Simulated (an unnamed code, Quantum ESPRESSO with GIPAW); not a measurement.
## Solid-state NMR of C2HF by GIPAW

Wanted: NMR shieldings and quadrupolar couplings for each site of C2HF.

Main program and level: Quantum ESPRESSO with GIPAW 8.0dev (patched build); DFT, PBEsol, plane-wave PAW (pslibrary 1.0.0 recipes), scalar-relativistic, GIPAW; a patched development version of the program.

### Step 1. Set-up

The structure is monoclinic, space group C2/c (No. 15). The conventional cell has a = 7.424 Å, b = 11.590 Å, c = 7.047 Å, α = 90.00°, β = 112.78°, γ = 90.00°. F has 1 C at 1.35 Å nearest. F has 1 C at 1.34 Å nearest. Nearest to C lie 1 H at 1.09 Å and 2 C at 1.39 Å. C has 1 F at 1.35 Å and 2 C at 1.39 Å nearest. Nearest to C lie 1 F at 1.34 Å and 2 C at 1.39 Å. Farther neighbours and most contacts between anions are not listed.

The cell is an entry of the Crystallography Open Database; it need not be the form that is stable at ambient conditions.

This structure had its atoms relaxed beforehand (DFT, PBEsol, plane-wave PAW (pslibrary 1.0.0 recipes), Quantum ESPRESSO with GIPAW), starting from the database entry, since shieldings follow bond lengths closely.

### Step 2. The SCF step

First the ground state. The response equations take the occupied wavefunctions as exact, so conv_thr is set much tighter than for an energy. No empty states are asked for: the response is solved without them. The mesh has a spacing of 0.36 Å⁻¹ at most. The PAW files were made with ld1.x from the pslibrary 1.0.0 recipes, with GIPAW reconstruction switched on (the recipe of F slightly mended, as the packaged one fails to give a sound file).

The input, scf.in:

```
&control
  calculation = 'scf'
  prefix = 'x'
  outdir = './tmp/'
  pseudo_dir = './'
/
&system
  ibrav = 0
  nat = 24
  ntyp = 3
  ecutwfc = 55
  ecutrho = 330
  nbnd = 48
/
&electrons
  conv_thr = 1.0d-10
  mixing_beta = 0.7
  electron_maxstep = 100
/
ATOMIC_SPECIES
  F 18.998 F.pbesol-n-kjpaw_psl.1.0.0-gipaw.UPF
  C 12.011 C.pbesol-n-kjpaw_psl.1.0.0-gipaw.UPF
  H 1.008 H.pbesol-kjpaw_psl.1.0.0-gipaw.UPF
CELL_PARAMETERS angstrom
  3.71190000 -5.79500000 0.00000000
  3.71190000 5.79500000 0.00000000
  -2.72901088 0.00000000 6.49745619
ATOMIC_POSITIONS crystal
  F 0.07705901 0.24286185 0.65402911
  F 0.75713815 0.92294099 0.84597089
  F 0.92294099 0.75713815 0.34597089
  F 0.24286185 0.07705901 0.15402911
  F 0.30101979 0.69898021 0.75000000
  F 0.69898021 0.30101979 0.25000000
  C 0.65637502 0.34362498 0.75000000
  C 0.34362498 0.65637502 0.25000000
  C 0.42150253 0.22677975 0.70049486
  C 0.77322025 0.57849747 0.79950514
  C 0.57849747 0.77322025 0.29950514
  C 0.22677975 0.42150253 0.20049486
  C 0.30421947 0.34849753 0.70120036
  C 0.65150247 0.69578053 0.79879964
  C 0.69578053 0.65150247 0.29879964
  C 0.34849753 0.30421947 0.20120036
  C 0.41686174 0.58313826 0.75000000
  C 0.58313826 0.41686174 0.25000000
  H 0.75054993 0.24945007 0.75000000
  H 0.24945007 0.75054993 0.25000000
  H 0.32816423 0.04264184 0.66143549
  H 0.95735816 0.67183577 0.83856451
  H 0.67183577 0.95735816 0.33856451
  H 0.04264184 0.32816423 0.16143549
K_POINTS automatic
  3 3 3 0 0 0
```

Command:

```console
$ mpirun -np 4 pw.x -nk 4 -in scf.in > scf.out
```

The program printed:

```text
using ibrav=0 with symmetry is DISCOURAGED, use correct ibrav instead

     bravais-lattice index     =            0
     lattice parameter (alat)  =      13.0049  a.u.
     unit-cell volume          =    1886.3387 (a.u.)^3
     number of atoms/cell      =           24
     number of atomic types    =            3
     number of electrons       =        96.00
     number of Kohn-Sham states=           48
     kinetic-energy cutoff     =      55.0000  Ry
     charge density cutoff     =     330.0000  Ry
     scf convergence threshold =      1.0E-10
     mixing beta               =       0.7000
     number of iterations used =            8  plain     mixing
     Exchange-correlation= SLA-PW-PSX-PSC
                           (   1   4  10   8   0   0   0)
[...]
F                 7.00    18.99800     F ( 1.00)
     C                 4.00    12.01100     C ( 1.00)
     H                 1.00     1.00800     H ( 1.00)

      4 Sym. Ops., with inversion, found ( 2 have fractional translation)
[...]
number of k points=    10
[...]
Dense  grid:   191059 G-vectors     FFT dimensions: (  75,  75,  80)

     Smooth grid:   103933 G-vectors     FFT dimensions: (  64,  64,  64)

     Check: negative core charge=   -0.000008

     Initial potential from superposition of free atoms

     starting charge      95.9994, renormalised to      96.0000
     Starting wfcs are   78 randomized atomic wfcs

     Self-consistent Calculation

     iteration #  1     ecut=    55.00 Ry     beta= 0.70
     Davidson diagonalization with overlap
     ethr =  1.00E-02,  avg # of iterations =  2.0

     total energy              =    -576.17849430 Ry
     estimated scf accuracy    <       2.17400281 Ry

     iteration #  2     ecut=    55.00 Ry     beta= 0.70
     Davidson diagonalization with overlap
     ethr =  2.26E-03,  avg # of iterations =  5.0

     total energy              =    -576.60089078 Ry
     estimated scf accuracy    <       0.73935274 Ry

     iteration #  3     ecut=    55.00 Ry     beta= 0.70
     Davidson diagonalization with overlap
     ethr =  7.70E-04,  avg # of iterations =  5.0

     total energy              =    -576.75565664 Ry
     estimated scf accuracy    <       0.04907161 Ry

[...]
total energy              =    -576.77036512 Ry
[...]
iteration # 13     ecut=    55.00 Ry     beta= 0.70
     Davidson diagonalization with overlap
     ethr =  6.16E-13,  avg # of iterations =  5.0

     total energy              =    -576.77036512 Ry
     estimated scf accuracy    <          1.3E-10 Ry

     iteration # 14     ecut=    55.00 Ry     beta= 0.70
     Davidson diagonalization with overlap
     ethr =  1.33E-13,  avg # of iterations =  5.0

     End of self-consistent calculation
     [one-electron energies left out]

!    total energy              =    -576.77036512 Ry
     total all-electron energy =     -2112.687185 Ry
     estimated scf accuracy    <          8.2E-12 Ry

     The total energy is the sum of the following terms:
     one-electron contribution =    -332.89701874 Ry
     hartree contribution      =     205.73315217 Ry
     xc contribution           =    -115.12061868 Ry
     ewald contribution        =    -199.46532920 Ry
     one-center paw contrib.   =    -135.02055067 Ry

     convergence has been achieved in  14 iterations
[...]
JOB DONE.
```

Wall time 72 s (4 MPI ranks of Arm Neoverse V1, shared host); peak memory 1.1 GiB.

It converged in 14 cycles to an estimated accuracy of 8e-12 Ry, on 10 irreducible k-points.

### Step 3. Shieldings

The job finds the current that a weak uniform field induces (applied as a long wave, q_gipaw) and the field that this current makes at each nucleus. On atoms with p or d valence electrons much of the paramagnetic part arises close to the nucleus, where the PAW partial waves rebuild the true states. pawproj makes the reconstruction use the PAW data sets' own projectors.

The input, nmr.in:

```
&inputgipaw
  job = 'nmr'
  prefix = 'x'
  tmp_dir = './tmp/'
  restart_mode = 'from_scratch'
  verbosity = 'low'
  q_gipaw = 0.01
  spline_ps = .true.
  conv_threshold = 1.0d-11
  use_nmr_macroscopic_shape = .false.
  pawproj(1) = .true.
  pawproj(2) = .true.
  pawproj(3) = .true.
/
```

Command:

```console
$ mpirun -np 4 gipaw.x -in nmr.in > nmr.out
```

The program printed:

```text
[banner, memory and clock lines left out]
[a note of our patched build left out]

     Parallelizing q-star over 1 images

     IMPORTANT: XC functional enforced from input :
     Exchange-correlation= PBESOL
                           (   1   4  10   8   0   0   0)
     Any further DFT definition will be discarded
     Please, verify this is what you really want

     Check: negative core charge=   -0.000008
[...]
projs nearly linearly dependent: l=0  n1,n2= 1, 2  s=  0.99970544
[...]
alpha_pv=     50.7859 eV

     spline_ps is .false., expect some extrapolation errors

     q-space interpolation up to    66.00 Rydberg

     GIPAW job: nmr
     NMR macroscopic correction: no
[...]
Computing the magnetic susceptibility     isolve=0    ethr=  0.1000E-10
     Starting from scratch
     k-point #    1 of    10      pool #  1    cpu time:       0.9
[...]
End of magnetic susceptibility calculation

     f-sum rule (1st term):
           -87.2351         -0.0000         -0.0426
             0.0000        -87.2564         -0.0000
            -0.0426         -0.0000        -87.0917

     f-sum rule (2nd term):
            -2.5269         -0.0000          0.0428
            -0.0000         -2.5053         -0.0000
             0.0428          0.0000         -2.6709

     f-sum rule (should be   -89.7455):
           -89.7621         -0.0000          0.0002
             0.0000        -89.7616         -0.0000
             0.0002         -0.0000        -89.7626

[... susceptibilities left out ...]
     Contributions to the NMR chemical shifts: -------------------------------

     Macroscopic shape contribution in ppm:                    0.00
             0.0000          0.0000          0.0000
             0.0000          0.0000          0.0000
             0.0000          0.0000          0.0000

     Core contribution in ppm:

     Atom  1  F   pos: ( -0.086799  0.139617  0.617495)  core sigma:         305.83
     Atom  2  F   pos: (  0.570720  0.139617  0.798715)  core sigma:         305.83
     Atom  3  F   pos: (  0.768995 -0.139617  0.326645)  core sigma:         305.83
     Atom  4  F   pos: (  0.111476 -0.139617  0.145425)  core sigma:         305.83
     Atom  5  F   pos: (  0.241960  0.335109  0.708105)  core sigma:         305.83
     Atom  6  F   pos: (  0.440236 -0.335109  0.236035)  core sigma:         305.83
     Atom  7  C   pos: (  0.241960 -0.263356  0.708105)  core sigma:         199.99
     Atom  8  C   pos: (  0.440236  0.263356  0.236035)  core sigma:         199.99
     Atom  9  C   pos: (  0.071885 -0.163970  0.661365)  core sigma:         199.99
     Atom 10  C   pos: (  0.412036 -0.163970  0.754845)  core sigma:         199.99
     Atom 11  C   pos: (  0.610311  0.163970  0.282775)  core sigma:         199.99
     Atom 12  C   pos: (  0.270160  0.163970  0.189295)  core sigma:         199.99
     Atom 13  C   pos: (  0.073997  0.037285  0.662031)  core sigma:         199.99
     Atom 14  C   pos: (  0.409924  0.037285  0.754179)  core sigma:         199.99
     Atom 15  C   pos: (  0.608199 -0.037285  0.282109)  core sigma:         199.99
     Atom 16  C   pos: (  0.272272 -0.037285  0.189961)  core sigma:         199.99
     Atom 17  C   pos: (  0.241960  0.140016  0.708105)  core sigma:         199.99
     Atom 18  C   pos: (  0.440236 -0.140016  0.236035)  core sigma:         199.99
     Atom 19  H   pos: (  0.241960 -0.421960  0.708105)  core sigma:           0.00
     Atom 20  H   pos: (  0.440236  0.421960  0.236035)  core sigma:           0.00
     Atom 21  H   pos: ( -0.062290 -0.240429  0.624488)  core sigma:           0.00
     Atom 22  H   pos: (  0.546210 -0.240429  0.791722)  core sigma:           0.00
     Atom 23  H   pos: (  0.744486  0.240429  0.319652)  core sigma:           0.00
     Atom 24  H   pos: (  0.135986  0.240429  0.152418)  core sigma:           0.00

     Bare contribution in ppm:

     Atom  1  F   pos: ( -0.086799  0.139617  0.617495)  bare sigma:          85.81
[...]
Atom  2  F   pos: (  0.570720  0.139617  0.798715)  bare sigma:          85.81
[...]
Atom  3  F   pos: (  0.768995 -0.139617  0.326645)  bare sigma:          85.81
[...]
Atom  4  F   pos: (  0.111476 -0.139617  0.145425)  bare sigma:          85.81
[...]
Atom  5  F   pos: (  0.241960  0.335109  0.708105)  bare sigma:          91.87
[...]
Atom  6  F   pos: (  0.440236 -0.335109  0.236035)  bare sigma:          91.87
[...]
Atom  7  C   pos: (  0.241960 -0.263356  0.708105)  bare sigma:         -56.18
[...]
Atom  8  C   pos: (  0.440236  0.263356  0.236035)  bare sigma:         -56.18
[...]
Atom  9  C   pos: (  0.071885 -0.163970  0.661365)  bare sigma:         -49.66
[...]
Atom 10  C   pos: (  0.412036 -0.163970  0.754845)  bare sigma:         -49.66
[...]
Atom 11  C   pos: (  0.610311  0.163970  0.282775)  bare sigma:         -49.66
[...]
Atom 12  C   pos: (  0.270160  0.163970  0.189295)  bare sigma:         -49.66
[...]
Atom  8  C   pos: (  0.440236  0.263356  0.236035)  para_lq sigma:         -25.92
[...]
Atom  9  C   pos: (  0.071885 -0.163970  0.661365)  para_lq sigma:         -26.65
[...]
Atom 10  C   pos: (  0.412036 -0.163970  0.754845)  para_lq sigma:         -26.65
[...]
Atom 11  C   pos: (  0.610311  0.163970  0.282775)  para_lq sigma:         -26.65
[...]
Atom 12  C   pos: (  0.270160  0.163970  0.189295)  para_lq sigma:         -26.65
[...]
Atom 13  C   pos: (  0.073997  0.037285  0.662031)  para_lq sigma:         -26.86
[...]
Atom 14  C   pos: (  0.409924  0.037285  0.754179)  para_lq sigma:         -26.86
[...]
Atom 15  C   pos: (  0.608199 -0.037285  0.282109)  para_lq sigma:         -26.86
[...]
Atom 16  C   pos: (  0.272272 -0.037285  0.189961)  para_lq sigma:         -26.86
[...]
Atom 17  C   pos: (  0.241960  0.140016  0.708105)  para_lq sigma:         -27.67
[...]
Atom 18  C   pos: (  0.440236 -0.140016  0.236035)  para_lq sigma:         -27.67
[...]
Atom 19  H   pos: (  0.241960 -0.421960  0.708105)  para_lq sigma:           0.00
[...]
Atom 20  H   pos: (  0.440236  0.421960  0.236035)  para_lq sigma:           0.00
[...]
Atom 21  H   pos: ( -0.062290 -0.240429  0.624488)  para_lq sigma:           0.00
[...]
Atom 22  H   pos: (  0.546210 -0.240429  0.791722)  para_lq sigma:           0.00
[...]
Atom 23  H   pos: (  0.744486  0.240429  0.319652)  para_lq sigma:           0.00
[...]
Atom 24  H   pos: (  0.135986  0.240429  0.152418)  para_lq sigma:           0.00
[...]
Total NMR chemical shifts in ppm: ---------------------------------------
     (adopting the Simpson convention for anisotropy and asymmetry)-----------

     Atom  1  F   pos: ( -0.086799  0.139617  0.617495)  Total sigma:         273.66
           246.3495          2.6129        -40.1341
           -26.4399        193.8238         -6.3688
           -36.3485         -3.3300        380.8053

     F       1    anisotropy:    175.91    eta:    0.4221
[...]
Atom  2  F   pos: (  0.570720  0.139617  0.798715)  Total sigma:         273.66
[... its tensor is left out ...]
     Atom  3  F   pos: (  0.768995 -0.139617  0.326645)  Total sigma:         273.66
[... its tensor is left out ...]
     Atom  4  F   pos: (  0.111476 -0.139617  0.145425)  Total sigma:         273.66
[... its tensor is left out ...]
     Atom  5  F   pos: (  0.241960  0.335109  0.708105)  Total sigma:         304.45
           253.0639          0.0000        -53.6649
            -0.0000        232.8064          0.0000
           -52.7020          0.0000        427.4747

     F       5    anisotropy:    206.95    eta:    0.0386
[...]
Atom  6  F   pos: (  0.440236 -0.335109  0.236035)  Total sigma:         304.45
[... its tensor is left out ...]
     Atom  7  C   pos: (  0.241960 -0.263356  0.708105)  Total sigma:          40.24
            27.5772          0.0000        -38.5609
             0.0000        -62.6911         -0.0000
           -39.4007          0.0000        155.8381

     C       7    anisotropy:    189.77    eta:    0.6272
[...]
Atom  8  C   pos: (  0.440236  0.263356  0.236035)  Total sigma:          40.24
[... its tensor is left out ...]
     Atom  9  C   pos: (  0.071885 -0.163970  0.661365)  Total sigma:          51.72
            -4.9421        -29.2581        -42.7090
           -20.0198         20.7365         -5.8051
           -42.4116         -7.8316        139.3709

     C       9    anisotropy:    148.90    eta:    0.6375
[...]
Atom 10  C   pos: (  0.412036 -0.163970  0.754845)  Total sigma:          51.72
[... its tensor is left out ...]
     Atom 11  C   pos: (  0.610311  0.163970  0.282775)  Total sigma:          51.72
[... its tensor is left out ...]
     Atom 12  C   pos: (  0.270160  0.163970  0.189295)  Total sigma:          51.72
[... its tensor is left out ...]
     Atom 13  C   pos: (  0.073997  0.037285  0.662031)  Total sigma:           8.40
           -30.7013          5.0736        -27.3595
            34.3987         -3.7971          9.6466
           -27.9395          1.4658         59.6912

     C      13    anisotropy:     88.62    eta:    0.9091
[...]
Atom 14  C   pos: (  0.409924  0.037285  0.754179)  Total sigma:           8.40
[... its tensor is left out ...]
     Atom 15  C   pos: (  0.608199 -0.037285  0.282109)  Total sigma:           8.40
[... its tensor is left out ...]
     Atom 16  C   pos: (  0.272272 -0.037285  0.189961)  Total sigma:           8.40
[... its tensor is left out ...]
     Atom 17  C   pos: (  0.241960  0.140016  0.708105)  Total sigma:          20.57
             2.3100          0.0000        -20.4782
            -0.0000        -11.5661         -0.0000
           -21.1091         -0.0000         70.9551

     C      17    anisotropy:     84.29    eta:    0.1436
[...]
Atom 18  C   pos: (  0.440236 -0.140016  0.236035)  Total sigma:          20.57
[... its tensor is left out ...]
     Atom 19  H   pos: (  0.241960 -0.421960  0.708105)  Total sigma:          16.35
            18.6885          0.0000          1.4267
             0.0000         19.4081         -0.0000
             2.0846         -0.0000         10.9653

     H      19    anisotropy:     -8.65    eta:    0.0588
[...]
Atom 20  H   pos: (  0.440236  0.421960  0.236035)  Total sigma:          16.35
[... its tensor is left out ...]
     Atom 21  H   pos: ( -0.062290 -0.240429  0.624488)  Total sigma:          16.62
            18.0051         -0.1947          1.8623
             1.0892         19.1131         -0.3938
             2.0361         -0.0664         12.7479

     H      21    anisotropy:     -6.80    eta:    0.1882
[...]
Atom 22  H   pos: (  0.546210 -0.240429  0.791722)  Total sigma:          16.62
[... its tensor is left out ...]
     Atom 23  H   pos: (  0.744486  0.240429  0.319652)  Total sigma:          16.62
[... its tensor is left out ...]
     Atom 24  H   pos: (  0.135986  0.240429  0.152418)  Total sigma:          16.62
[... its tensor is left out ...]
```

Run time: 14 min. Hardware: 4 MPI ranks; peak memory 0.76 GiB.

The f-sum rule is met to 0.017 of 89.7 (0.02 %). Converged shieldings require that this miss be small, but a small miss does not prove them.

From the symmetric part of each tensor, with principal values σ11 ≤ σ22 ≤ σ33: σ_iso is their mean, the span is σ33 − σ11 and the skew 3(σ_iso − σ22)/span. (gipaw.x prints an anisotropy in another convention.)

```csv
site,atom no.,atoms in cell,σ_iso (ppm),span (ppm),skew
F(1),1,4,273.7,200.7,0.51
F(2),5,2,304.4,209.6,0.95
C(1),7,2,40.2,229.4,0.31
C(2),9,4,51.7,180.5,0.30
C(3),13,4,8.4,115.5,0.07
C(4),17,2,20.6,88.3,0.82
H(1),19,2,16.35,8.82,-0.92
H(2),21,4,16.62,7.23,-0.76
```

The macroscopic shape term is switched off. For a spherical sample the valence susceptibility of this run would add about 6 ppm to every site, a rough estimate, since the susceptibility converges slowly and lacks part of the PAW terms. Differences within the crystal don't depend on it, but shieldings of different compounds can't be compared to better than a few ppm without it.

In this run the largest span is that of C(1) (site symmetry 2), with principal values -62.7, 16.7 and 166.8 ppm. On F(2) the least shielded direction lies along its short bond to C.

How the isotropic values are made up (ppm). The core part is that of the free atom's core; bare is the current of the smooth valence states; the last two are what the PAW spheres add to the diamagnetic and the paramagnetic current:

```
site   core   bare  reconstruction, dia  reconstruction, para
F(1)  305.8   85.8                 42.8                -160.8
F(2)  305.8   91.9                 42.8                -136.1
C(1)  200.0  -56.2                  4.8                -108.3
C(2)  200.0  -49.7                  4.8                -103.4
C(3)  200.0  -74.3                  4.6                -121.9
C(4)  200.0  -67.9                  4.7                -116.1
H(1)    0.0   15.3                  1.1                   0.0
H(2)    0.0   15.5                  1.1                   0.0
```

[end of part 1 of 2]

[Banner, clock, file and message-heading lines were taken out of the pw.x and gipaw.x logs.]

[Logs are printed without paths, hosts, clocks, repeated set-up lines and the standing remarks that a program may print on its own settings, such as how far it seeks lower states.]

[Hosts, paths, dates, database ids (printed as entryN), source tags and the programs' standing remarks are cut or masked in the printed files.]

[Where no reference line passes its bar on scatter, no shift is given, so a measured shift of this compound may stand uncompared.]
